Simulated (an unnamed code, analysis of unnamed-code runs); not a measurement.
# Charge state 0 of V_Cl in AlClO (Pmmn), part 2 of 2

Aim: the structure, spin and electronic states of V_Cl in AlClO (Pmmn) with charge 0. The model is a cell of 48 host atoms with 1 Cl taken out.

unnamed code; plane-wave PAW DFT, PBEsol; relaxation and single points of a defect supercell.

So far: Set-up; Relaxation, PBEsol.

### Step 3. Levels and charges at this geometry

Level of this step: plane-wave PAW DFT, PBEsol; single point of a neutral defect supercell on the structure relaxed with PBEsol (unnamed code).

This run also reports how far each state near the gap is spread, and the spin density at the nuclei.

q0_M1.point/input.yaml

```yaml
crystal:
  checkpoint: "../q0_M1.relax_smeared.run"
  host: checkpoint
basis:
  ecutwfc: 420
  xc_grid: 2
hamiltonian:
  xc: pbesol
kpoints:
  mp_grid: { grid: [1, 1, 1] }
magnetization:
  spin_polarized: true
  initial_magnetization: 1
  spin_locking: { lock_magnetization: hard }
scf:
  occupations: { method: fermi_dirac, width: 0.01 }
  max_iter: 80
output:
  forces: true
  eigenvalues: true
  charged_corrections:
    epsilon: [3.43, 2.94, 3.12]
    static_epsilon: [9.45, 5.08, 4.65]
    defect_position: [0.5, 0.5, 0.698362]
  eigenstates: { localisation: true }
  populations: true
  efg: {}
  band_densities: [{ bands: [v1, v1] }, { bands: [c1, c1] }]
  write_density: true
  write_potential: true
  volumetric_format: npy
checkpoint:
  read: "../q0_M1.relax_smeared.run"
  write: "../q0_M1.point.run"
  compress: false
  write_wavefunctions: false
  write_every: 100000
```

Run with:

```bash
$ dft run input.yaml --threads 4 --pin off --max-ram 7536MiB --backend cpu --events-out ev --progress --plain --runs-dir out
```

Numbers of over 12 decimals in the logs are rounded to 6 here.

Output:

```text
[...]
Warning: the atoms were moved onto the symmetric positions of the space group found under crystal.symmetry.tolerance 1.0e-5 (fractional; [...]
Warning: at least one further symmetry operation maps every atom of the structure, as the run holds it, onto an atom to within 2.82e-5 (fractional), and is not used: no operation is sought that the atoms, as the run holds them, miss by more than 2.00e-5, [...]
Warning: checkpoint.read: the run can stay near the saved state's solution: 23 site(s) moved relative to the saved geometry (max |Δs| = 4.619e-6 fractional); [...]
crystal.checkpoint: the structure is that of <dir>, a `relax` run, at its step 6: its result, under pbesol at a charge of 0 e; 47 atoms read, 0 with a starting moment; crystal.structure_sha256 for this input is
[...]
Crystal: 47 atoms, lattice volume = 757.059 Å³
Basis set: ecut = 420 eV, 14763 PW (Γ), exchange–correlation on 144×144×120 points (8 copies of the dense FFT grid, shifted against one another)
Bands: 172, of which v1, the nominal top of the filled ones, is band 125 counted from 1 (124 counted from 0)
Symmetry: 2 space group operations
[...]
k-points: 1
[...]
Starting moments: Σ|m| = 1 μB on 47 of 47 sites; this step starts from the density that it was given
[...]
iter 1 solved again at ethr=4.03e-7 eV; its pass at ethr=3.10e-3 eV (dr2=1.00e-3 eV) is discarded
SCF iter   1: F=—  HF=-33348.726373 eV  |F-HF|=—  |Δ(HF+E_count)|=         —  Δρ=2.31e-6 (↑2.31e-6 ↓2.29e-6)  dr2=1.50e-7  dr2_m=2.54e-10  M=1.000 μB ∫|m|=1.034 μB  β_m=0.30  ethr=4.03e-7  ⟨swp⟩=12.0  Hψ=3310  notcnv=0  defer=8
eigensolver tolerance schedule: the retry pair's looser diagonalisation over-reported the residual by 6681.14 of it (diagonalisation noise at 6.58 of the residual, at the tolerance the schedule requests for it); [...]
[...]
SCF iter   2: F=—  HF=-33348.727265 eV  |F-HF|=—  |Δ(HF+E_count)|=   8.92e-4  Δρ=1.09e-6 (↑1.06e-6 ↓1.09e-6)  dr2=4.84e-8  dr2_m=1.41e-10  M=1.000 μB ∫|m|=1.034 μB  β_m=0.31  ethr=4.02e-11  ⟨swp⟩=20.5  Hψ=3550  notcnv=0
SCF iter   3: F=-33348.727265 eV  HF=-33348.727265 eV  |F-HF|=5.76e-9  |Δ(HF+E_count)|=   3.65e-9  Δρ=7.10e-7 (↑6.86e-7 ↓7.10e-7)  dr2=2.58e-8  dr2_m=8.92e-11  M=1.000 μB ∫|m|=1.034 μB  ethr=1.94e-11  ⟨swp⟩=6.0  Hψ=1813  notcnv=0
SCF 1 converged in 3 iterations: F = -33348.727265 eV  dr2 = 2.58e-8
[...]
SCF converged after 3 iterations
Magnetization: 1.0000 μB (125.0000 up, 124.0000 down)
Absolute magnetization: 1.0377 μB (∫|ρ↑−ρ↓|, with the PAW one-centre terms)
[...]
Per-site moments (μB) at R_I (Å): [(0.000324659, 0.771444), (0.000324667, 0.771437), (9.577973255526949e-5, 0.765880), [... 44 left out ...]
Free energy (F): -33348.727265 eV
[...]
Internal energy: -33348.727265 eV  (E = F + TS)
E sigma→0 (E₀):  -33348.727265 eV
Fermi energy:    6.562732 (↑ 7.298332, ↓ 5.023822) eV
[...]
--- Forces (eV/Å), atoms counted from 1 ---
  atom   1  Al     0.00027018    -0.00007816     0.00007747
  atom   2  Al     0.00004485    -0.00015788     0.00002578
  [... 11 atoms left out ...]
  atom  14  Al    -0.00112801     0.00000000     0.00154225
  [... 3 atoms left out ...]
  atom  18  Cl     0.00102738    -0.00000000    -0.00014286
  [... 3 atoms left out ...]
  atom  22  O      0.00029049     0.00054009    -0.00008804
  [... 2 atoms left out ...]
  atom  25  Al     0.00137606    -0.00000000     0.00211884
  [... 4 atoms left out ...]
  atom  30  Cl    -0.00130326    -0.00000000     0.00014223
  [... 2 atoms left out ...]
  atom  33  O     -0.00003377     0.00077019    -0.00047599
  [... 7 atoms left out ...]
  atom  41  Cl     0.00022582    -0.00033741     0.00008660
  [... 2 atoms left out ...]
  atom  44  O      0.00029049    -0.00054009    -0.00008804
  atom  45  O     -0.00003377    -0.00077019    -0.00047599
  atom  46  O      0.00011979    -0.00000000    -0.00221959
  [... 1 atom left out ...]
  max |Σ_I F_I| component: 2.85e-5 eV/Å
--- PAW observables at the nuclei: V_zz in 10²¹ V/m², potentials from the cell's mean, atoms counted from 1 ---
  [... 26 lines on atoms farther from the defect left out ...]
  atom  14  Al V_zz =    -1.930380   η = 0.7017   by run symmetry: allowed
            electrostatic potential = -1225.215407 V   contact ρ = 10038.572196 e/Å³   contact ρ_s (e/Å³): all electrons +2.318555, valence +2.349801
  [... 6 lines on atoms farther from the defect left out ...]
  atom  18  Cl V_zz =   -11.276352   η = 0.5546   by run symmetry: allowed
[...]
atom  22  O  V_zz =    +1.720040   η = 0.8392   by run symmetry: allowed
[...]
atom  25  Al V_zz =    -1.929877   η = 0.7008   by run symmetry: allowed
[...]
atom  30  Cl V_zz =   -11.275937   η = 0.5547   by run symmetry: allowed
[...]
atom  33  O  V_zz =    +1.719862   η = 0.8387   by run symmetry: allowed
[...]
atom  41  Cl V_zz =    -9.375734   η = 0.1138   by run symmetry: allowed
[...]
atom  44  O  V_zz =    +1.720040   η = 0.8392   by run symmetry: allowed
[...]
atom  45  O  V_zz =    +1.719862   η = 0.8387   by run symmetry: allowed
[...]
atom  46  O  V_zz =    +1.650738   η = 0.0717   by run symmetry: allowed
[...]
--- Band table (eV) ---
[...]
--- Löwdin populations: 47 sites ---
  site symbol       q [e]    m [muB]
     0     Al      1.8814     0.0020
     1     Al      1.8814     0.0020
  [... 11 atoms left out ...]
    13     Al      1.9826     0.3496
  [... 3 atoms left out ...]
    17     Cl      7.1733     0.0204
  [... 3 atoms left out ...]
    21      O      6.8050     0.0120
  [... 2 atoms left out ...]
    24     Al      1.9827     0.3498
  [... 4 atoms left out ...]
    29     Cl      7.1733     0.0204
  [... 2 atoms left out ...]
    32      O      6.8050     0.0120
  [... 7 atoms left out ...]
    40     Cl      7.1805     0.0022
  [... 2 atoms left out ...]
    43      O      6.8050     0.0120
    44      O      6.8050     0.0120
    45      O      6.7987     0.0824
  [... 1 atom left out ...]
  spilling = 0.008420 (of n_electrons = 249.000000)
--- Band densities, each state counted as filled ---
  window                                       electrons  max residual (eV)  cut levels
  bands: [v1, v1]                    1.000000 + 1.000000             1.0e-4           0
  bands: [c1, c1]                    1.000000 + 1.000000             7.9e-5           0
```

The job ended after 6.8 s (4 threads of Intel Xeon 6975P-C (Granite Rapids), shared host; peak memory 1.1 GiB; 24 s of CPU time).

From eigenstates.tsv, first k-point; energies on the run's zero. The participation number counts the atoms that a state is spread over, of 47; bands count from 0.

| spin | band | energy (eV) | occupation | participation | largest share on | share |
| --- | --- | --- | --- | --- | --- | --- |
| down | 118 | 2.434 | 1.00 | 15.8 | Cl5 | 0.10 |
| down | 119 | 2.574 | 1.00 | 14.0 | Cl6 | 0.10 |
| down | 120 | 2.594 | 1.00 | 14.4 | Cl17 | 0.12 |
| down | 121 | 2.611 | 1.00 | 9.8 | Cl7 | 0.11 |
| down | 122 | 2.679 | 1.00 | 7.0 | Cl17 | 0.19 |
| down | 123 | 2.816 | 1.00 | 8.7 | Cl7 | 0.13 |
| down | 124 | 7.232 | 0.00 | 7.5 | Al14 | 0.24 |
| down | 125 | 8.863 | 0.00 | 40.5 | Al14 | 0.05 |
| down | 126 | 9.653 | 0.00 | 25.2 | Al4 | 0.05 |
| down | 127 | 9.733 | 0.00 | 22.0 | Cl17 | 0.07 |
| down | 128 | 9.769 | 0.00 | 40.2 | Al26 | 0.05 |
| up | 119 | 2.573 | 1.00 | 14.3 | Cl6 | 0.10 |
| up | 120 | 2.591 | 1.00 | 13.8 | Cl17 | 0.12 |
| up | 121 | 2.609 | 1.00 | 9.8 | Cl7 | 0.11 |
| up | 122 | 2.671 | 1.00 | 7.0 | Cl17 | 0.19 |
| up | 123 | 2.814 | 1.00 | 8.7 | Cl7 | 0.13 |
| up | 124 | 5.894 | 1.00 | 5.3 | Al14 | 0.29 |
| up | 125 | 8.703 | 0.00 | 44.2 | Cl7 | 0.03 |
| up | 126 | 9.266 | 0.00 | 6.0 | Al14 | 0.27 |
| up | 127 | 9.644 | 0.00 | 25.5 | Al4 | 0.06 |
| up | 128 | 9.748 | 0.00 | 39.9 | Al13 | 0.05 |
| up | 129 | 9.756 | 0.00 | 19.9 | Cl6 | 0.07 |

Under PBEsol at the zone centre alone, the highest filled state is spin up, spread over 5 of 47 atoms, and the lowest empty one, 1.34 eV above it, is spin down, spread over 7 of 47 atoms.

Valence electrons by atom (Löwdin), nearest atoms first, with the excess over far atoms of the same element, which can also hold differences between inequivalent host sites (the log counts sites from 0):

| atom | distance from the centre (Å) | electrons | excess |
| --- | --- | --- | --- |
| Al14 | 2.27 | 1.983 | 0.098 |
| Al25 | 2.28 | 1.983 | 0.098 |
| O46 | 2.97 | 6.799 | -0.007 |
| Cl18 | 3.01 | 7.173 | -0.006 |
| Cl30 | 3.02 | 7.173 | -0.006 |
| O44 | 3.19 | 6.805 | -0.001 |
| O45 | 3.20 | 6.805 | -0.001 |
| O22 | 3.21 | 6.805 | -0.001 |

The largest moments in the atoms' spheres: O46 0.07, Al25 0.04, Al14 0.04, Cl30 0.02, Cl18 0.02, O33 0.01 μB.

Contact couplings A = (2/3) μ0 ge μB gN μN ρs / (2S h), for each element's most abundant magnetic isotope:

| atom | isotope | distance from the centre (Å) | contact spin density (e/Å³) | A (MHz) |
| --- | --- | --- | --- | --- |
| Al25 | 27Al | 2.28 | 2.32 | 400.9 |
| Al14 | 27Al | 2.27 | 2.32 | 400.5 |
| O46 | 17O | 2.97 | 0.814 | -73.1 |
| Cl30 | 35Cl | 3.02 | 0.682 | 44.3 |
| Cl18 | 35Cl | 3.01 | 0.682 | 44.3 |
| O33 | 17O | 3.21 | 0.316 | -28.4 |
| O45 | 17O | 3.20 | 0.316 | -28.4 |
| O22 | 17O | 3.21 | 0.316 | -28.4 |
| O44 | 17O | 3.19 | 0.316 | -28.4 |
| Cl5 | 35Cl | 6.27 | 0.281 | 18.2 |

Spin density in the ac plane at fractional y = 0.500, through the centre, with atoms of Cl and O within 0.45 Å of it.

Ten even steps from '0' (0.00 e/Å³) to '9' (0.19 e/Å³), each cell a mean:
```
000000010000000000010000000
000000010001111100011000000
000000000013344321000000000
000000000124555431000000000
000000000123455431000000000
000000000012333221000000000
000000000001111110000000000
000000000000000000000000000
000000000000000000000000000
000000000000000000000000000
000000000000000000000000000
000000000000000000000000000
000000000000000000000000000
000000000000000000000000000
000000000000000000000000000
000000000000000000000000000
000000000000000000000000000
000000000000000000000000000
000000000000000000000000000
000000000000011000000000000
000000000000032000000000000
000000000000164000000000000
000000000000296000000000000
```
Columns run along a (9.6 Å), rows up along c (8.3 Å). Atoms in or near the plane, at fractional coordinates: Cl at (0.00, 0.70), Cl at (0.25, 0.30), O at (0.25, 0.95), O at (0.00, 0.05), Cl at (0.75, 0.30), O at (0.75, 0.95), O at (0.50, 0.06).

Valence density in the ac plane at fractional y = 0.500, through the centre, with atoms of Cl and O within 0.45 Å of it. It is the smooth field of the valence electrons, not physical close to the nuclei.

Values in e/Å³, 12 rows by 16 columns, each cell a mean:
```
0.9 0.3 0.5 3.6 5.2 1.0 0.2 0.5 0.6 0.3 0.5 3.8 5.1 0.9 0.2 0.7
0.3 0.2 0.2 0.8 1.1 0.3 0.1 0.2 0.2 0.1 0.2 0.8 1.1 0.3 0.2 0.2
1.2 0.6 0.1 0.1 0.1 0.1 0.1 0.1 0.1 0.1 0.1 0.1 0.1 0.1 0.4 1.1
1.1 1.0 0.1 0.0 0.0 0.0 0.0 0.0 0.0 0.0 0.0 0.0 0.0 0.1 0.6 1.4
1.2 0.4 0.1 0.0 0.0 0.0 0.0 0.0 0.0 0.0 0.0 0.0 0.0 0.0 0.3 1.0
0.1 0.1 0.0 0.0 0.0 0.0 0.0 0.0 0.0 0.0 0.0 0.0 0.0 0.0 0.0 0.1
0.0 0.0 0.1 0.2 0.3 0.1 0.0 0.0 0.0 0.0 0.1 0.2 0.3 0.1 0.0 0.0
0.0 0.0 0.4 1.3 1.4 0.6 0.1 0.0 0.0 0.0 0.4 1.3 1.4 0.7 0.1 0.0
0.0 0.1 0.6 1.4 1.2 0.9 0.1 0.0 0.0 0.1 0.5 1.4 1.2 1.0 0.1 0.0
0.1 0.1 0.3 0.8 0.8 0.4 0.1 0.2 0.2 0.1 0.3 0.7 0.9 0.4 0.1 0.1
2.2 0.5 0.2 0.2 0.2 0.2 0.3 2.1 2.9 0.6 0.2 0.2 0.2 0.2 0.3 1.6
5.1 0.9 0.3 1.3 1.8 0.5 0.5 3.3 4.5 0.9 0.3 1.4 1.8 0.4 0.5 3.6
```
Columns run along a (9.6 Å), rows up along c (8.3 Å). Atoms in or near the plane, at fractional coordinates: Cl at (0.00, 0.70), Cl at (0.25, 0.30), O at (0.25, 0.95), O at (0.00, 0.05), Cl at (0.75, 0.30), O at (0.75, 0.95), O at (0.50, 0.06).

Electrostatic potential energy in the ac plane at fractional y = 0.500, through the centre, with atoms of Cl and O within 0.45 Å of it. With pseudopotentials it is smooth inside the atoms' cores, unlike the true potential.

Values in eV, 12 rows by 16 columns, each cell a mean:
```
 -1   3   3 -28 -38  -4   2   3   2   3   2 -29 -38  -2   3   1
  5   4   5   1  -3   5   3   5   6   3   5   0  -2   5   3   4
-20   1   8   9   9   8   8   8   9   8   8   9   9   8   4 -14
-44 -11   9  10  10  10  10  10  10  10  10  10  10   9   0 -39
-17   3  10  10  10  10  11  11  11  11  10  10  10  10   7 -12
  9  10  10  10  10  11  11  11  11  11  11  10  10  10  10   9
 11  10  10   7   6   9  10  11  11  11  10   7   6   9  10  11
 10  10   3 -25 -29  -1  10  10  10  10   5 -22 -31  -4   9  10
 10   9  -1 -37 -41  -8   9  10  10   9   1 -35 -42 -11   8  10
  9   7   5  -5  -7   3   7   9   9   7   5  -4  -8   3   7   9
-14   3   3   4   5   4   4 -13 -20   2   3   4   5   3   4  -8
-38  -2   3  -6 -12   3   3 -26 -34  -2   4  -7 -11   3   3 -29
```
Columns run along a (9.6 Å; values clipped at the 3rd and 97th percentile), rows up along c (8.3 Å). Atoms in or near the plane, at fractional coordinates: Cl at (0.00, 0.70), Cl at (0.25, 0.30), O at (0.25, 0.95), O at (0.00, 0.05), Cl at (0.75, 0.30), O at (0.75, 0.95), O at (0.50, 0.06).

From the caveats of place-levels on the PBEsol run of this state at the zone centre alone, each cut to its opening words:

- charge 0 (1 μB): its only k-point is the zone centre, where a defect's energies can be off by tenths of an eV or more
- charge 0 (1 μB): its displacements don't fall off away from the defect: farther atoms stand 0.019 Å off the host's places
- charge 0 (1 μB): flagged: stability check not made

### Step 4. Summary of results

| Property | Result |
| --- | --- |
| charge | 0 |
| total moment | 1.00 μB, locked in the input |
| energy gained in the first finished relaxation of this state as set up | 1.95 eV, from the randomly displaced start |
| largest displacement from the ideal sites | 0.12 Å |
| atoms nearest to the centre | Al 2.27, Al 2.28, O 2.97, Cl 3.01, Cl 3.02, O 3.19, O 3.20, O 3.21, O 3.21 Å |
| highest filled state at the first k-point | spin up, spread over 5 of 47 atoms |
| lowest empty state at the first k-point | 1.34 eV above it, spin down, spread over 7 of 47 atoms |
| largest contact hyperfine coupling | 401 MHz (27Al, Al25) |

In words: At charge 0 the cell relaxes by 1.95 eV from its start (a figure that depends in part on that start) in its first finished relaxation; after the last one (PBEsol) atoms stand up to 0.12 Å from the ideal sites; at the first k-point the highest filled state is spread over 5 of 47 atoms and the lowest empty one lies 1.34 eV above it. place-levels (PBEsol) holds charge 0 at 1 μB. The energy fell by 1.954 eV from the randomly displaced start; against the sites as typed, Cl18 ends farthest off, by 0.12 Å, once the mean shift is taken out. Limits: sampling at the zone centre alone can move energies of charged and open-shell states by tenths of an eV or more in cells of this size; the images are only 8.3 Å apart; PBEsol makes the gap too small and tends to spread out bound carriers.

[Logs are printed without paths, hosts, clocks, repeated set-up lines and the standing remarks that a program may print on its own settings, such as how far it seeks lower states.]

[Hosts, paths, dates, database ids (printed as entryN), source tags and the programs' standing remarks are cut or masked in the printed files.]

[A defect's name tells the site on which it was built; relaxed atoms can leave that site.]

[For some hosts the program warned that the k-mesh of the response run may be too coarse for force constants and the static dielectric constant; such warnings are not shown here.]
